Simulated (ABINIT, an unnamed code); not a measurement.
# Ruthenium (P6_3/mmc): phonons and their coupling to the electrons, part 2 of 6

How strong is the electron-phonon coupling in Ruthenium (P6_3/mmc)?

ABINIT 10.8.3; DFT LDA, scalar-relativistic, plane waves, PseudoDojo norm-conserving pseudopotentials.

So far. Step 3 (Relaxing the cell and atoms): The volume changes by -3.4 % in this run and stands -3.4 % from the first cell. Step 4 (Self-consistent run for the response): The cell stands at -0.33 GPa: the relaxation ran with a smoothed and higher cutoff, and the difference is a stress of the finite basis. The relaxed cell has a = 2.675, c = 4.234 Å (conventional setting).

### Step 5. Zone-centre response

At q = 0 one unit cell holds all displacements. The response is solved for single atoms along the cell's directions, and symmetry skips those that follow from others. The crystal is treated as a metal, which screens a static field, so no field response is asked.

File dfpt_gamma.abi:

```

# common to the responses
getwfk_filepath "gso_WFK"
kptopt 2
nqpt 1
qpt 0.0 0.0 0.0
asr 0
chneut 0

# displacements
rfphon 1
rfatpol 1 2
rfdir 1 1 1
tolvrs 1.0d-10
prtwf 0
prtpot 1

# basis, mesh and filling
ecut 40.0
ngkpt 12 12 6
nshiftk 1
shiftk 0.0 0.0 0.0
istwfk *1
occopt 7
tsmear 0.01
nband 24
nstep 100
diemac 1000000.0
prtebands 0
prtgsr 0

# cell and atoms
acell 3*1.0 Angstrom
rprim 
    2.67490109 0.0 0.0
    -1.337450545 2.316532296 0.0
    0.0 0.0 4.233698877
ntypat 1
znucl 44
natom 2
typat 1 1
xred 
    1/3 2/3 0.25
    2/3 1/3 0.75
pp_dirpath "./pseudo"
pseudos "Ru.upf"
```

Command:

```console
$ OMP_NUM_THREADS=1 mpirun -n 16 abinit dfpt_gamma.abi > dfpt_gamma.log
```

Numbers of over 12 decimals in the logs are rounded to 6 here.

dfpt_gamma.abo, the main output file:

```text
[banners, grids, parts of the stress and lines that vanish by symmetry left out]
- input  file    -> dfpt_gamma.abi
- output file    -> dfpt_gamma.abo
- root for input  files -> dfpt_gammai
- root for output files -> dfpt_gammao

 Symmetries : space group P6_3/m m c (#194); Bravais hP (primitive hexag.)
================================================================================
 Values of the parameters that define the memory need of the present run (RF).
     intxc =       0      iscf =       7    lmnmax =       6     lnmax =       6
     mgfft =      48  mpssoang =       3    mqgrid =    3001     natom =       2
  nloc_mem =       1    nspden =       1   nspinor =       1    nsppol =       1
      nsym =      24    n1xccc =    2501    ntypat =       1    occopt =       7
   xclevel =       1
-    mband =          24        mffmem =           1         mkmem =          28
-   mkqmem =          28        mk1mem =          28           mpw =        2160
      nfft =       43200          nkpt =         436
- my_mband =          24
================================================================================
================================================================================

--------------------------------------------------------------------------------
------------- Echo of variables that govern the present computation ------------
--------------------------------------------------------------------------------
-
- outvars: echo of selected default values
-   iomode0 =  0 , fftalg0 =312 , wfoptalg0 =  0
-
- outvars: echo of global parameters not present in the input file
-  max_nthreads =    1
-
 -outvars: echo values of preprocessed input variables
 [... echo left out ...]
================================================================================

 chkinp: Checking input parameters for consistency.

[...]
== DATASET  1 ==================================================================
-   mpi_nproc: 16, omp_nthreads: 1 (-1 if OMP is not activated)

--- !DatasetInfo
iteration_state: {dtset: 1, }
dimensions: {natom: 2, nkpt: 436, mband: 24, nsppol: 1, nspinor: 1, nspden: 1, mpw: 2160, }
cutoff_energies: {ecut:  40.0, pawecutdg:  -1.0, }
electrons: {nelect:   3.20000000E+01, charge:   0.00000000E+00, occopt:   7.00000000E+00, tsmear:   1.00000000E-02, }
meta: {optdriver: 1, rfphon: 1, }
...

 mkfilename: getwfk from: gso_WFK

 Real(R)+Recip(G) space primitive vectors, cartesian coordinates (Bohr,Bohr^-1):
 R(1)=  5.0548305  0.0000000  0.0000000  G(1)=  0.1978306  0.1142175  0.0000000
 R(2)= -2.5274152  4.3776116  0.0000000  G(2)=  0.0000000  0.2284351  0.0000000
 R(3)=  0.0000000  0.0000000  8.0005314  G(3)=  0.0000000  0.0000000  0.1249917
 Unit cell volume ucvol=  1.7703643E+02 bohr^3
 Angles (23,13,12)=  9.00000000E+01  9.00000000E+01  1.20000000E+02 degrees
 setup1 : take into account q-point for computing boxcut.

 getcut: wavevector=  0.0000  0.0000  0.0000  ngfft=  30  30  48
         ecut(hartree)=     40.000   => boxcut(ratio)=   2.08613

--- Pseudopotential description ------------------------------------------------
- pspini: atom type   1  psp file is ./pseudo/Ru.upf

   1.29951929E+03                                ecore*ucvol(ha*bohr**3)
--------------------------------------------------------------------------------

 ==>  initialize data related to q vector <==

 The list of irreducible perturbations for this q vector is:
    1)    idir= 1    ipert=   1
    2)    idir= 3    ipert=   1

[...]
The perturbation idir=   2  ipert=   1 is
 symmetric of a previously calculated perturbation.
 So, its SCF calculation is not needed.

 The perturbation idir=   1  ipert=   2 is
 symmetric of a previously calculated perturbation.
 So, its SCF calculation is not needed.

 The perturbation idir=   2  ipert=   2 is
 symmetric of a previously calculated perturbation.
 So, its SCF calculation is not needed.

 The perturbation idir=   3  ipert=   2 is
 symmetric of a previously calculated perturbation.
 So, its SCF calculation is not needed.

--------------------------------------------------------------------------------
 Perturbation wavevector (in red.coord.)   0.000000  0.000000  0.000000
 Perturbation : displacement of atom   1   along direction   1
 Found     2 symmetries that leave the perturbation invariant.

[...]
dfpt_looppert : total number of electrons, from k and k+q
  fully or partially occupied states are    3.200000E+01 and    3.200000E+01.
 Initialisation of the first-order wave-functions :
  ireadwf=   0

--- !BeginCycle
iteration_state: {dtset: 1, }
solver: {iscf: 7, nstep: 100, nline: 4, wfoptalg: 0, }
tolerances: {tolvrs: 1.00E-10, }
...

     iter   2DEtotal(Ha)        deltaE(Ha) residm    vres2
-ETOT  1   2.929732     -2.960E+03 6.187E+00 7.589E+02
 ETOT  2   2.009845     -9.199E-01 1.537E-01 2.265E+01
 ETOT  3   1.998086     -1.176E-02 3.954E-03 1.035E+00
 ETOT  4   1.997573     -5.132E-04 1.401E-03 3.580E-01
 ETOT  5   1.997731      1.573E-04 9.167E-05 1.009E+00
[...]
At SCF step   10       vres2   =  1.26E-11 < tolvrs=  1.00E-10 =>converged.
[...]
Mean square residual over all n,k,spin=   14.887E-12; max=  21.372E-09

 Thirteen components of 2nd-order total energy (hartree) are
 1,2,3: 0th-order hamiltonian combined with 1st-order wavefunctions
     kin0=   2.83077629E+03 eigvalue=   5.76740862E+00  local=  -1.87783549E+03
 4,5,6: 1st-order hamiltonian combined with 1st and 0th-order wfs
 loc psp =  -2.98375845E+03  Hartree=   7.40459020E+02     xc=  -1.41156726E+02
 note that "loc psp" includes a xc core correction that could be resolved
 7,8,9: eventually, occupation + non-local contributions
    edocc=   2.27350064E+02     enl0=   1.17600584E+03   enl1=  -2.93897435E+03
 1-9 gives the relaxation energy (to be shifted if some occ is /=2.0)
   erelax=  -2.96136640E+03
 10,11,12 Non-relaxation  contributions : frozen-wavefunctions and Ewald
 fr.local=   1.50426159E+03 fr.nonlo=   1.46810176E+03  Ewald=   2.45142593E+01
 13,14 Frozen wf xc core corrections (1) and (2)
 frxc 1  =  -3.03781747E+02  frxc 2 =   2.70268026E+02
 Resulting in :
 2DEtotal=    0.1997485985E+01 Ha. Also 2DEtotal=    0.543543626528E+02 eV
    (2DErelax=   -2.9613664003E+03 Ha. 2DEnonrelax=    2.9633638863E+03 Ha)
    (  non-var. 2DEtotal :    1.9974861662E+00 Ha)

[...]
Perturbation wavevector (in red.coord.)   0.000000  0.000000  0.000000
 Perturbation : displacement of atom   1   along direction   3
 Found     6 symmetries that leave the perturbation invariant.

--------------------------------------------------------------------------------

--------------------------------------------------------------------------------

 dfpt_looppert : total number of electrons, from k and k+q
  fully or partially occupied states are    3.200000E+01 and    3.200000E+01.
 Initialisation of the first-order wave-functions :
  ireadwf=   0

--- !BeginCycle
iteration_state: {dtset: 1, }
solver: {iscf: 7, nstep: 100, nline: 4, wfoptalg: 0, }
tolerances: {tolvrs: 1.00E-10, }
...

     iter   2DEtotal(Ha)        deltaE(Ha) residm    vres2
-ETOT  1   12.198122419511     -8.344E+03 1.646E+01 7.102E+03
[...]
ETOT 10   9.340487     -1.237E-10 1.993E-07 7.321E-10
 ETOT 11   9.340487     -1.346E-10 8.423E-08 2.633E-12

 At SCF step   11       vres2   =  2.63E-12 < tolvrs=  1.00E-10 =>converged.
[...]
Mean square residual over all n,k,spin=   39.030E-12; max=  84.226E-09

 Thirteen components of 2nd-order total energy (hartree) are
 1,2,3: 0th-order hamiltonian combined with 1st-order wavefunctions
     kin0=   7.17694526E+03 eigvalue=  -9.81154366E+00  local=  -4.74713211E+03
 4,5,6: 1st-order hamiltonian combined with 1st and 0th-order wfs
 loc psp =  -9.33584048E+03  Hartree=   2.75797865E+03     xc=  -3.69109852E+02
 note that "loc psp" includes a xc core correction that could be resolved
 7,8,9: eventually, occupation + non-local contributions
    edocc=   5.84188723E+02     enl0=   2.95393440E+03   enl1=  -7.35814657E+03
 1-9 gives the relaxation energy (to be shifted if some occ is /=2.0)
   erelax=  -8.34699353E+03
 10,11,12 Non-relaxation  contributions : frozen-wavefunctions and Ewald
 fr.local=   3.72747158E+03 fr.nonlo=   3.67224816E+03  Ewald=   1.04029967E+03
 13,14 Frozen wf xc core corrections (1) and (2)
 frxc 1  =  -7.61082092E+02  frxc 2 =   6.77396694E+02
 Resulting in :
 2DEtotal=    0.9340487030E+01 Ha. Also 2DEtotal=    0.254167600300E+03 eV
    (2DErelax=   -8.3469935287E+03 Ha. 2DEnonrelax=    8.3563340157E+03 Ha)
    (  non-var. 2DEtotal :    9.3404870311E+00 Ha)

[...]
---- first-order wavefunction calculations are completed ----

 ==> Compute Derivative Database <==

 [... matrices left out ...]
  Phonon wavevector (reduced coordinates) :  0.00000  0.00000  0.00000
 Phonon energies in Hartree :
  -1.778692E-05 -1.434698E-05 -1.434698E-05  9.214016E-04  9.214016E-04
   1.258732E-03
 Phonon frequencies in cm-1    :
- -3.903778E+00 -3.148799E+00 -3.148799E+00  2.022243E+02  2.022243E+02
-  2.762596E+02

== END DATASET(S) ==============================================================
================================================================================

 -outvars: echo values of variables after computation
            acell      1.8897261259E+00  1.8897261259E+00  1.8897261259E+00 Bohr
           etotal      9.3404870301E+00
            fcart      0.0000000000E+00  0.0000000000E+00  0.0000000000E+00
           strten      0.0000000000E+00  0.0000000000E+00  0.0000000000E+00
================================================================================
```

Numbers from this step:

* largest acoustic frequency at the zone centre before the sum rule: -3.9 cm⁻¹
* highest optical zone-centre mode (no LO-TO term): 276.3 cm⁻¹
* lowest optical zone-centre mode: 202.2 cm⁻¹

The acoustic modes at Γ come out as far as 3.9 cm⁻¹ from zero, where they should vanish, a small numerical error.

### Step 6. Linear response on the mesh

Linear response treats each wavevector of the 3×3×2 mesh in the unit cell; the first-order potentials are kept for the electron-phonon matrix elements.

File dfpt_q.abi:

```
ndtset 5

# wavevectors
qpt1 0.3333333333 0.0 0.0
qpt2 0.3333333333 0.3333333333 0.0
qpt3 0.0 0.0 0.5
qpt4 0.3333333333 0.0 0.5
qpt5 0.3333333333 0.3333333333 0.5

# displacements
getwfk_filepath "gso_WFK"
getwfq_filepath "gso_WFK"
kptopt 3
nqpt 1
rfphon 1
rfatpol 1 2
rfdir 1 1 1
tolvrs 1.0d-10
prtwf 0
prtpot 1

# basis, mesh and filling
ecut 40.0
ngkpt 12 12 6
nshiftk 1
shiftk 0.0 0.0 0.0
istwfk *1
occopt 7
tsmear 0.01
nband 24
nstep 100
diemac 1000000.0
prtebands 0
prtgsr 0

# cell and atoms
acell 3*1.0 Angstrom
rprim 
    2.67490109 0.0 0.0
    -1.337450545 2.316532296 0.0
    0.0 0.0 4.233698877
ntypat 1
znucl 44
natom 2
typat 1 1
xred 
    1/3 2/3 0.25
    2/3 1/3 0.75
pp_dirpath "./pseudo"
pseudos "Ru.upf"
```

Command:

```console
$ OMP_NUM_THREADS=1 mpirun -n 16 abinit dfpt_q.abi > dfpt_q.log
```

dfpt_q.abo, the main output file:

```text
[banners, grids, parts of the stress and lines that vanish by symmetry left out]
- input  file    -> dfpt_q.abi
- output file    -> dfpt_q.abo
- root for input  files -> dfpt_qi
[...]
DATASET    1 : space group P6_3/m m c (#194); Bravais hP (primitive hexag.)
[...]
nfft =       43200          nkpt =         864
[...]
DATASET    2 : space group P6_3/m m c (#194); Bravais hP (primitive hexag.)
[...]
nfft =       43200          nkpt =         864
[...]
DATASET    3 : space group P6_3/m m c (#194); Bravais hP (primitive hexag.)
[...]
nfft =       43200          nkpt =         864
[...]
DATASET    4 : space group P6_3/m m c (#194); Bravais hP (primitive hexag.)
[...]
nfft =       43200          nkpt =         864
[...]
DATASET    5 : space group P6_3/m m c (#194); Bravais hP (primitive hexag.)
[...]
nfft =       43200          nkpt =         864
[...]
== DATASET  1 ==================================================================
[...]
cutoff_energies: {ecut:  40.0, pawecutdg:  -1.0, }
[...]
Perturbation : displacement of atom   1   along direction   1
[...]
-ETOT  1   8.029470     -3.395E+03 6.828E+00 2.309E+04
 ETOT  2   54.345286048422      4.632E+01 4.144E+00 5.189E+05
 ETOT  3   5.425250     -4.892E+01 1.396E+00 1.933E+03
 ETOT  4   5.599815      1.746E-01 3.622E+00 1.522E+03
 ETOT  5   5.210629     -3.892E-01 1.514E+00 2.242E+01
[...]
At SCF step   15       vres2   =  1.75E-12 < tolvrs=  1.00E-10 =>converged.
[...]
Perturbation : displacement of atom   1   along direction   2
[...]
-ETOT  1   4.433892     -3.013E+03 5.707E+00 6.178E+02
[...]
At SCF step   13       vres2   =  4.55E-11 < tolvrs=  1.00E-10 =>converged.
[...]
Perturbation : displacement of atom   1   along direction   3
[...]
-ETOT  1   11.021604577059     -7.948E+03 1.606E+01 1.488E+03
[...]
At SCF step   14       vres2   =  6.87E-11 < tolvrs=  1.00E-10 =>converged.
[...]
Phonon wavevector (reduced coordinates) :  0.33333  0.00000  0.00000
 Phonon energies in Hartree :
[...]
Phonon frequencies in cm-1    :
-  1.420696E+02  1.582946E+02  2.191161E+02  2.288415E+02  2.321195E+02
-  2.530650E+02
[...]
== DATASET  2 ==================================================================
[...]
cutoff_energies: {ecut:  40.0, pawecutdg:  -1.0, }
[...]
Perturbation : displacement of atom   1   along direction   1
[...]
-ETOT  1   6.579968     -3.301E+03 5.781E+00 1.547E+03
[...]
At SCF step   13       vres2   =  1.09E-12 < tolvrs=  1.00E-10 =>converged.
[...]
Perturbation : displacement of atom   1   along direction   3
[...]
-ETOT  1   10.403211565735     -7.783E+03 1.908E+01 6.138E+02
[...]
Phonon wavevector (reduced coordinates) :  0.33333  0.33333  0.00000
 Phonon energies in Hartree :
[...]
Phonon frequencies in cm-1    :
-  1.865200E+02  1.865200E+02  2.204591E+02  2.204591E+02  2.221059E+02
-  2.787584E+02
[...]
== DATASET  3 ==================================================================
[...]
cutoff_energies: {ecut:  40.0, pawecutdg:  -1.0, }
[...]
Perturbation : displacement of atom   1   along direction   1
[...]
-ETOT  1   2.925254     -2.960E+03 5.115E+00 7.812E+02
[...]
Perturbation : displacement of atom   1   along direction   3
[...]
-ETOT  1   22.796970118396     -9.498E+03 1.608E+01 1.609E+05
[...]
Phonon wavevector (reduced coordinates) :  0.00000  0.00000  0.50000
 Phonon energies in Hartree :
[...]
Phonon frequencies in cm-1    :
-  1.422470E+02  1.422470E+02  1.422470E+02  1.422470E+02  2.213798E+02
-  2.213798E+02
[...]
== DATASET  4 ==================================================================
[...]
cutoff_energies: {ecut:  40.0, pawecutdg:  -1.0, }
[...]
Perturbation : displacement of atom   1   along direction   1
[...]
-ETOT  1   6.677748     -3.336E+03 6.654E+00 4.974E+03
[...]
Perturbation : displacement of atom   1   along direction   2
[...]
-ETOT  1   4.764247     -3.012E+03 5.473E+00 6.435E+02
[...]
Perturbation : displacement of atom   1   along direction   3
[...]
-ETOT  1   16.077688301199     -8.147E+03 1.552E+01 1.790E+04
[...]
Phonon wavevector (reduced coordinates) :  0.33333  0.00000  0.50000
 Phonon energies in Hartree :
[...]
Phonon frequencies in cm-1    :
-  1.759423E+02  1.759466E+02  1.984704E+02  1.984704E+02  2.746116E+02
-  2.746144E+02
[...]
== DATASET  5 ==================================================================
[...]
cutoff_energies: {ecut:  40.0, pawecutdg:  -1.0, }
[...]
Perturbation : displacement of atom   1   along direction   1
[...]
-ETOT  1   6.207571     -3.289E+03 6.953E+00 5.082E+02
[...]
At SCF step   11       vres2   =  1.22E-11 < tolvrs=  1.00E-10 =>converged.
[...]
Perturbation : displacement of atom   1   along direction   3
[...]
-ETOT  1   14.440543828882     -7.841E+03 1.575E+01 1.813E+03
[...]
ETOT 10   12.278984364112     -1.185E-09 2.643E+00 9.590E-10
 ETOT 11   12.278984364140      2.728E-11 3.133E+01 8.402E-12
 At SCF step   11       vres2   =  8.40E-12 < tolvrs=  1.00E-10 =>converged.
[...]
Phonon wavevector (reduced coordinates) :  0.33333  0.33333  0.50000
 Phonon energies in Hartree :
[...]
Phonon frequencies in cm-1    :
-  1.881825E+02  1.881825E+02  2.479267E+02  2.479267E+02  2.519153E+02
-  2.519153E+02
[...]
strten3     0.0000000000E+00  0.0000000000E+00  0.0000000000E+00
           
================================================================================
```

Read from the output:

| Quantity | Value |
| --- | --- |
| lowest mode on the q mesh (acoustic ones at the zone centre apart) | 142.1 cm⁻¹ |

Frequencies (cm⁻¹) before the sum rule at the irreducible wavevectors but Γ, which is solved apart; negative means imaginary. Frequencies by wavevector:

```
    q (fractions)  star  mode 1  mode 2  mode 3  mode 4  mode 5  mode 6
       0.3333 0 0     6   142.1   158.3   219.1   228.8   232.1   253.1
  0.3333 0.3333 0     2   186.5   186.5   220.5   220.5   222.1   278.8
          0 0 0.5     1   142.2   142.2   142.2   142.2   221.4   221.4
     0.3333 0 0.5     6   175.9   175.9   198.5   198.5   274.6   274.6
0.3333 0.3333 0.5     2   188.2   188.2   247.9   247.9   251.9   251.9
```

[end of part 2 of 6]

[Host names and launcher messages were left out of these logs when they were recorded.]

[Logs are printed without paths, hosts, clocks, repeated set-up lines and the standing remarks that a program may print on its own settings, such as how far it seeks lower states.]

[Hosts, paths, dates, database ids (printed as entryN), source tags and the programs' standing remarks are cut or masked in the printed files.]
